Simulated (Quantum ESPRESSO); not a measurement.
Entries from a set of simulations; values are calculated unless marked as measured.

```cif
data_tis2
_symmetry_space_group_name_H-M 'P 1'
_symmetry_Int_Tables_number 1
_cell_length_a 3.4461
_cell_length_b 3.4461
_cell_length_c 17.8475
_cell_angle_alpha 90.000
_cell_angle_beta 90.000
_cell_angle_gamma 120.000
_cell_volume 183.56
loop_
_atom_site_label
_atom_site_type_symbol
_atom_site_fract_x
_atom_site_fract_y
_atom_site_fract_z
_atom_site_occupancy
S1 S 0.33333 0.66667 0.57708 1
Ti2 Ti 0.00000 0.00000 0.50000 1
S3 S 0.66667 0.33333 0.42292 1
_calc_subject 'Angle-resolved view of monolayer T-TiS2, strain +1 %'
_calc_method 'DFT, PBEsol, plane waves, ultrasoft GBRV pseudopotentials, scalar-relativistic'
_calc_program 'Quantum ESPRESSO 7.5'
_calc_settings_of_one_run 'cutoff 544.2 eV, 12×12×1 k-mesh, fd occupations, smearing width 0.02 eV, gbrv-pbesol-1.5, 20 bands, spectral half width 0.15 eV, supercell matrix ([1, 0, 0], [0, 1, 0], [0, 0, 1]), primitive lattice ([3.44612, 0.0, 0.0], [-1.72306, 2.984426, 0.0], [0.0, 0.0, 17.8475]) Å, weights of the smooth orbitals' plane-wave coefficients, renormalised'
_calc_notes 'The affinity uses the Kohn–Sham gap, which is too small, so the true affinity is lower and the true ionisation potential usually higher.'
_calc_ionisation_potential '5.90 eV'
_calc_electron_affinity_kohn_sham '5.71 eV'
```

Measured cost of this study's runs, whether or not they are used above (TiS2, 3 atoms, cutoff 544.2 eV), on shared hosts:

| program | run | level | k-mesh | hardware | wall time |
| --- | --- | --- | --- | --- | --- |
| Quantum ESPRESSO's pw.x | relaxation of atoms | PBEsol+D3(BJ) | 6×6×1 | 4 MPI ranks of Arm Neoverse V1 | 60 s |
| Quantum ESPRESSO's pw.x | SCF | PBEsol | 12×12×1 | 4 MPI ranks of Arm Neoverse V1 | 26 s |
| Quantum ESPRESSO's pp.x and average.x | post-processing | PBEsol | 12×12×1 | 1 thread of Arm Neoverse V1 | 1.9 s |
| Quantum ESPRESSO's pw.x | bands at fixed density | PBEsol | – | 4 MPI ranks of Arm Neoverse V1 | 26 s |

Each time is that of one step. Some steps read the files of earlier runs, which need not all be listed here.

[Logs are printed without paths, hosts, clocks, repeated set-up lines and the standing remarks that a program may print on its own settings, such as how far it seeks lower states.]

[Hosts, paths, dates, database ids (printed as entryN), source tags and the programs' standing remarks are cut or masked in the printed files.]

[Maps of the electrostatic potential energy from the unnamed code leave out the sawtooth potential of an applied field or a dipole correction, so their vacuum need not be flat; work functions include it.]
